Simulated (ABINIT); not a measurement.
# CaS (Oldhamite): one start, several treatments of the self-energy

Wanted: the gap of CaS (Oldhamite) under several approximations, with cost.

Method: PBE and many-body steps on it, plane waves, in ABINIT 10.8.3.

This is a report of a sequence of runs, with most program output left out.

The database entry behind the starting cell differs from later determinations by our own check (0.1 to 0.3 % short, probably kX units), so it need not match the best structure at ambient conditions.

### 1. Starting point

It takes space group Fm-3m (No. 225, cubic). Conventional cell: a = 5.686 Å, b = 5.686 Å, c = 5.686 Å, α = 90.00°, β = 90.00°, γ = 90.00°. Nearest to Ca lie 6 S at 2.84 Å. Nearest to S lie 6 Ca at 2.84 Å. Farther neighbours and most contacts between anions are not listed.

Coordinates:

```cif
data_structure
_symmetry_space_group_name_H-M 'P 1'
_symmetry_Int_Tables_number 1
_cell_length_a 4.0206
_cell_length_b 4.0206
_cell_length_c 4.0206
_cell_angle_alpha 60.000
_cell_angle_beta 60.000
_cell_angle_gamma 60.000
_cell_volume 45.96
loop_
_atom_site_label
_atom_site_type_symbol
_atom_site_fract_x
_atom_site_fract_y
_atom_site_fract_z
_atom_site_occupancy
Ca1 Ca 0.00000 0.00000 0.00000 1
S2 S 0.50000 0.50000 0.50000 1
```

The cell and positions come from the Crystallography Open Database and are kept as given unless a step says otherwise.

### 2. Empty states on the mesh, 6×6×6 mesh, 207 bands

This step: ABINIT 10.8.3; DFT, PBE, plane waves, norm-conserving pseudopotentials.

The sums over transitions need many empty states on a uniform mesh; this step solves for them.

run.abi reads:

```
acell 3*1.0 Angstrom
rprim 
  -0.000000000000 2.843000000000 2.843000000000
  2.843000000000 -0.000000000000 2.843000000000
  2.843000000000 2.843000000000 -0.000000000000
ntypat 2
znucl 20 16
natom 2
typat 1 2
xred 
  0.000000000000 0.000000000000 0.000000000000
  0.500000000000 0.500000000000 0.500000000000
pp_dirpath "pseudos"
pseudos "Ca.upf, S.upf"
ecut 28
ngkpt 6 6 6
nshiftk 1
shiftk 0 0 0
kptopt 1
chksymbreak 0
irdden 1
istwfk *1
nband 207
prtvol 0
optdriver 6
gwr_task "HDIAGO"
paral_kgb 0
occopt 1
indata_prefix "in"
outdata_prefix "out"
tmpdata_prefix "tmp"
```

Launch:

```bash
$ OMP_NUM_THREADS=1 mpirun -n 4 abinit run.abi > log
```

Run time: 43 s. Hardware: 4 MPI ranks of Arm Neoverse V1, shared host; peak memory 1.3 GiB; 2.9 min of CPU time.

This step gave:

```yaml
gap: 2.353 eV
k_of_the_valence_top: 0, 0, 0
k_of_the_conduction_bottom: 0.5, 0.5, 0
least_direct_gap: 3.162 eV
k_points_computed: 16
lowest_point_of_the_top_converged_band_above_the_valence_top: 136.4344 eV
```

On this mesh the gap is 2.353 eV.

The density comes from a self-consistent run that is not shown.

### 3. Screening, 6×6×6 mesh, 199 bands, screening to 228.6 eV

The RPA dielectric matrix is built and inverted for each q.

This step: RPA screening on PBE, plane waves, norm-conserving pseudopotentials.

Edit run.abi of step 2 so:

```diff
@@ -20,10 +20,11 @@
 chksymbreak 0
-irdden 1
 istwfk *1
-nband 207
-prtvol 0
-optdriver 6
-gwr_task "HDIAGO"
-paral_kgb 0
 occopt 1
+irdwfk 1
+optdriver 3
+nband 199
+ecuteps 8.4
+inclvkb 2
+awtr 1
+symchi 1
 indata_prefix "in"
```

Wall time 5.3 min (4 MPI ranks); peak memory 1.7 GiB; 21 min of CPU time.

This step gave:

| Quantity | Value |
| --- | --- |
| ε∞ with local fields, on this mesh, along the program's q direction | 4.705 |
| the same without local fields | 5.536 |
| plasma frequency | 21.91 eV |
| plane waves in the screening matrix | 339 |

Local fields lower ε∞ by 15 %.

### 4. G0W0, Godby-Needs plasmon pole

The self-energy is evaluated for the states that the input lists, and the levels follow from it, in one-shot runs by the linearised quasiparticle equation.

This step: G0W0 on PBE, plane waves, norm-conserving pseudopotentials.

Edit run.abi of step 3 so:

```diff
@@ -23,8 +23,17 @@
 irdwfk 1
-optdriver 3
+optdriver 4
 nband 199
+gwcalctyp 0
+ecutsigx 28
+symsigma 1
+nkptgw 2
+kptgw 
+  0.0000000000 0.0000000000 0.0000000000
+  0.5000000000 0.5000000000 0.0000000000
+bdgw 
+  6 11
+  7 10
 ecuteps 8.4
-inclvkb 2
-awtr 1
-symchi 1
+irdscr 1
+ppmodel 1
 indata_prefix "in"
```

Elapsed: 61 s, on 4 MPI ranks; peak memory 1.9 GiB; 4.1 min of CPU time.

This step gave:

```yaml
g0w0_gap_on_the_points_computed: 4.285 eV
starting_gap_on_the_mesh: 2.353 eV
k_of_the_valence_top: 0, 0, 0
k_of_the_conduction_bottom: 0.5, 0.5, 0
z_at_the_valence_top: 0.782
z_at_the_conduction_bottom: 0.819
least_direct_g0w0_gap_on_the_computed_points: 5.179 eV
```

The gap on the mesh goes from 2.35 eV to 4.29 eV, a correction of +1.93 eV.

### 5. G0W0, Hybertsen-Louie plasmon pole

Edit run.abi of step 4 so:

```diff
@@ -37,3 +37,3 @@
 irdscr 1
-ppmodel 1
+ppmodel 2
 indata_prefix "in"
```

Run time: 59 s. Hardware: 4 MPI ranks; peak memory 1.8 GiB; 4 min of CPU time.

Numbers from this step:

* G0W0 gap on the points computed: 4.336 eV
* starting gap on the mesh: 2.353 eV
* k of the valence top: 0, 0, 0
* k of the conduction bottom: 0.5, 0.5, 0
* Z at the valence top: 0.833
* Z at the conduction bottom: 0.852
* least direct G0W0 gap on the computed points: 5.237 eV

Against G0W0 in ABINIT (6×6×6 mesh, 199 bands, screening to 228.6 eV, Godby-Needs plasmon pole), the gap moves by +0.051 eV.

### 6. G0W0, von der Linden-Horsch plasmon pole

Edit run.abi of step 5 so:

```diff
@@ -37,3 +37,3 @@
 irdscr 1
-ppmodel 2
+ppmodel 3
 indata_prefix "in"
```

Wall time 24 s (4 MPI ranks); peak memory 1.7 GiB.

Numbers from this step:

```
G0W0 gap on the points computed              : 4.451 eV
starting gap on the mesh                     : 2.353 eV
k of the valence top                         : 0, 0, 0
k of the conduction bottom                   : 0.5, 0.5, 0
least direct G0W0 gap on the computed points : 5.378 eV
```

Against G0W0 in ABINIT (6×6×6 mesh, 199 bands, screening to 228.6 eV, Godby-Needs plasmon pole), the gap moves by +0.166 eV.

### 7. G0W0, Engel-Farid plasmon pole

Edit run.abi of step 6 so:

```diff
@@ -37,3 +37,3 @@
 irdscr 1
-ppmodel 3
+ppmodel 4
 indata_prefix "in"
```

Wall time 25 s (4 MPI ranks); peak memory 1.7 GiB; 1.7 min of CPU time.

Numbers from this step:

| Property | Result |
| --- | --- |
| G0W0 gap on the points computed | 4.415 eV |
| starting gap on the mesh | 2.353 eV |
| k of the valence top | 0, 0, 0 |
| k of the conduction bottom | 0.5, 0.5, 0 |
| least direct G0W0 gap on the computed points | 5.308 eV |

Against G0W0 in ABINIT (6×6×6 mesh, 199 bands, screening to 228.6 eV, Godby-Needs plasmon pole), the gap moves by +0.130 eV.

### 8. One-shot Hartree-Fock

This step: one-shot Hartree-Fock on PBE, plane waves, norm-conserving pseudopotentials.

Edit run.abi of step 7 so:

```diff
@@ -24,4 +24,4 @@
 optdriver 4
-nband 199
-gwcalctyp 0
+nband 12
+gwcalctyp 5
 ecutsigx 28
@@ -35,5 +35,4 @@
   7 10
-ecuteps 8.4
-irdscr 1
-ppmodel 4
+ixc_sigma 40
+fftgw 31
 indata_prefix "in"
```

Elapsed: 3 s, on 4 MPI ranks; peak memory 0.2 GiB; 12 s of CPU time.

This step gave:

```
quasiparticle gap on the points computed              : 10.11 eV
starting gap on the mesh                              : 2.353 eV
k of the valence top                                  : 0, 0, 0
k of the conduction bottom                            : 0.5, 0.5, 0
least direct quasiparticle gap on the computed points : 11.30 eV
```

Against G0W0 in ABINIT (6×6×6 mesh, 199 bands, screening to 228.6 eV, Godby-Needs plasmon pole), the gap moves by +5.825 eV.

### 9. Screening, 6×6×6 mesh, 199 bands, screening to 228.6 eV

This step: RPA screening on PBE, plane waves, norm-conserving pseudopotentials.

Edit run.abi of step 8 so:

```diff
@@ -23,16 +23,14 @@
 irdwfk 1
-optdriver 4
-nband 12
-gwcalctyp 5
-ecutsigx 28
-symsigma 1
-nkptgw 2
-kptgw 
-  0.0000000000 0.0000000000 0.0000000000
-  0.5000000000 0.5000000000 0.0000000000
-bdgw 
-  6 11
-  7 10
-ixc_sigma 40
-fftgw 31
+optdriver 3
+nband 199
+ecuteps 8.4
+inclvkb 2
+awtr 1
+symchi 1
+gwcalctyp 2
+nfreqre 16
+freqremax 40 eV
+nfreqim 8
+spmeth 1
+nomegasf 120
 indata_prefix "in"
```

Elapsed: 14 min, on 4 MPI ranks; peak memory 2.2 GiB; 55 min of CPU time.

Numbers from this step:

```
ε∞ with local fields, on this mesh, along the program's q direction : 4.804
the same without local fields                                       : 5.663
plasma frequency                                                    : 21.91 eV
plane waves in the screening matrix                                 : 339
```

### 10. G0W0, contour deformation

This step: G0W0 on PBE, plane waves, norm-conserving pseudopotentials.

Edit run.abi of step 9 so:

```diff
@@ -23,14 +23,16 @@
 irdwfk 1
-optdriver 3
+optdriver 4
 nband 199
+gwcalctyp 2
+ecutsigx 28
+symsigma 1
+nkptgw 2
+kptgw 
+  0.0000000000 0.0000000000 0.0000000000
+  0.5000000000 0.5000000000 0.0000000000
+bdgw 
+  6 11
+  7 10
 ecuteps 8.4
-inclvkb 2
-awtr 1
-symchi 1
-gwcalctyp 2
-nfreqre 16
-freqremax 40 eV
-nfreqim 8
-spmeth 1
-nomegasf 120
+irdscr 1
 indata_prefix "in"
```

Run time: 35 s. Hardware: 4 MPI ranks; peak memory 2.8 GiB; 2.3 min of CPU time.

Numbers from this step:

```yaml
g0w0_gap_on_the_points_computed: 4.263 eV
starting_gap_on_the_mesh: 2.353 eV
k_of_the_valence_top: 0, 0, 0
k_of_the_conduction_bottom: 0.5, 0.5, 0
least_direct_g0w0_gap_on_the_computed_points: 5.134 eV
```

Against G0W0 in ABINIT (6×6×6 mesh, 199 bands, screening to 228.6 eV, Godby-Needs plasmon pole), the gap moves by −0.022 eV.

### 11. Screening, 6×6×6 mesh, 199 bands, screening to 228.6 eV

This step: RPA screening on PBE, plane waves, norm-conserving pseudopotentials.

Edit run.abi of step 10 so:

```diff
@@ -23,16 +23,11 @@
 irdwfk 1
-optdriver 4
+optdriver 3
 nband 199
-gwcalctyp 2
-ecutsigx 28
-symsigma 1
-nkptgw 2
-kptgw 
-  0.0000000000 0.0000000000 0.0000000000
-  0.5000000000 0.5000000000 0.0000000000
-bdgw 
-  6 11
-  7 10
 ecuteps 8.4
-irdscr 1
+inclvkb 2
+awtr 1
+symchi 1
+gwcalctyp 1
+nfreqre 0
+nfreqim 16
 indata_prefix "in"
```

Elapsed: 26 min, on 4 MPI ranks; peak memory 1.8 GiB; 1.8 h of CPU time.

This step gave:

```
ε∞ with local fields, on this mesh, along the program's q direction : 4.705
the same without local fields                                       : 5.536
plasma frequency                                                    : 21.91 eV
plane waves in the screening matrix                                 : 339
```

### 12. G0W0, analytic continuation

This step: G0W0 on PBE, plane waves, norm-conserving pseudopotentials.

Edit run.abi of step 11 so:

```diff
@@ -23,11 +23,18 @@
 irdwfk 1
-optdriver 3
+optdriver 4
 nband 199
+gwcalctyp 1
+ecutsigx 28
+symsigma 1
+nkptgw 2
+kptgw 
+  0.0000000000 0.0000000000 0.0000000000
+  0.5000000000 0.5000000000 0.0000000000
+bdgw 
+  6 11
+  7 10
 ecuteps 8.4
-inclvkb 2
-awtr 1
-symchi 1
-gwcalctyp 1
-nfreqre 0
-nfreqim 16
+irdscr 1
+nomegasi 12
+omegasimax 25 eV
 indata_prefix "in"
```

Run time: 46 s. Hardware: 4 MPI ranks; peak memory 2.5 GiB.

Numbers from this step:

```yaml
g0w0_gap_on_the_points_computed: 4.293 eV
starting_gap_on_the_mesh: 2.353 eV
k_of_the_valence_top: 0, 0, 0
k_of_the_conduction_bottom: 0.5, 0.5, 0
least_direct_g0w0_gap_on_the_computed_points: 5.200 eV
```

Against G0W0 in ABINIT (6×6×6 mesh, 199 bands, screening to 228.6 eV, Godby-Needs plasmon pole), the gap moves by +0.008 eV.

### 13. Side by side

Times are wall times on 4 MPI ranks of Arm Neoverse V1, shared host, good to a factor of about two. A run's time includes the screening step that it read.

| run | mesh | bands | screening cutoff (eV) | DFT gap (eV) | gap on the mesh (eV) | direct (eV) | ε∞ used | time |
| --- | --- | --- | --- | --- | --- | --- | --- | --- |
| G0W0, Godby-Needs plasmon pole | 6×6×6 | 199 | 228.6 | 2.353 | 4.285 | 5.179 | 4.71 | 6.3 min |
| G0W0, Hybertsen-Louie plasmon pole | 6×6×6 | 199 | 228.6 | 2.353 | 4.336 | 5.237 | 4.71 | 6.3 min |
| G0W0, von der Linden-Horsch plasmon pole | 6×6×6 | 199 | 228.6 | 2.353 | 4.451 | 5.378 | 4.71 | 5.7 min |
| G0W0, Engel-Farid plasmon pole | 6×6×6 | 199 | 228.6 | 2.353 | 4.415 | 5.308 | 4.71 | 5.7 min |
| one-shot Hartree-Fock | 6×6×6 | - | - | 2.353 | 10.110 | 11.301 | - | 3 s |
| G0W0, contour deformation | 6×6×6 | 199 | 228.6 | 2.353 | 4.263 | 5.134 | 4.80 | 14 min |
| G0W0, analytic continuation | 6×6×6 | 199 | 228.6 | 2.353 | 4.293 | 5.200 | 4.71 | 27 min |

### 14. Results

* G0W0, Godby-Needs plasmon pole: 4.285 eV
* G0W0, Hybertsen-Louie plasmon pole: 4.336 eV
* G0W0, von der Linden-Horsch plasmon pole: 4.451 eV
* G0W0, Engel-Farid plasmon pole: 4.415 eV
* one-shot Hartree-Fock: 10.110 eV
* G0W0, contour deformation: 4.263 eV
* G0W0, analytic continuation: 4.293 eV
* known limits: not at the basis limit

G0W0, Hybertsen-Louie plasmon pole: +0.051 eV against G0W0, Godby-Needs plasmon pole. G0W0, von der Linden-Horsch plasmon pole: +0.166 eV against G0W0, Godby-Needs plasmon pole. G0W0, Engel-Farid plasmon pole: +0.130 eV against G0W0, Godby-Needs plasmon pole. One-shot Hartree-Fock: +5.825 eV against G0W0, Godby-Needs plasmon pole. G0W0, contour deformation: −0.022 eV against G0W0, Godby-Needs plasmon pole. G0W0, analytic continuation: +0.008 eV against G0W0, Godby-Needs plasmon pole. Bare exchange alone opens the gap to 10.11 eV; against G0W0, correlation takes back 5.82 eV. Bands and cutoff are finite, so the gap is not at the basis limit. The miss can reach some tenths of an eV and take either sign; the mesh is an error of its own. In the G0W0 runs levels were corrected at 2 k points alone, so a gap called «on the mesh» is the least over those, and an edge elsewhere would be missed.

[Paths, hosts, dates, memory and timing lines, banners, echoed tables and standing remarks are left out of the program output.]

[Logs are printed without paths, hosts, clocks, repeated set-up lines and the standing remarks that a program may print on its own settings, such as how far it seeks lower states.]

[Runs of the session that timed out or met a known fault of the program may be left out.]

[Hosts, paths, dates, database ids (printed as entryN), source tags and the programs' standing remarks are cut or masked in the printed files.]

[G0W0 gaps are taken among the corrected bands and points alone; a level outside them can change the order at an edge.]

[Where the unnamed code stands beside ABINIT at settings called matched, ABINIT's density can come from a denser mesh and the files from another edition; pairs whose starting gaps differed by over 0.03 eV were left out, so agreement reads better than it is.]
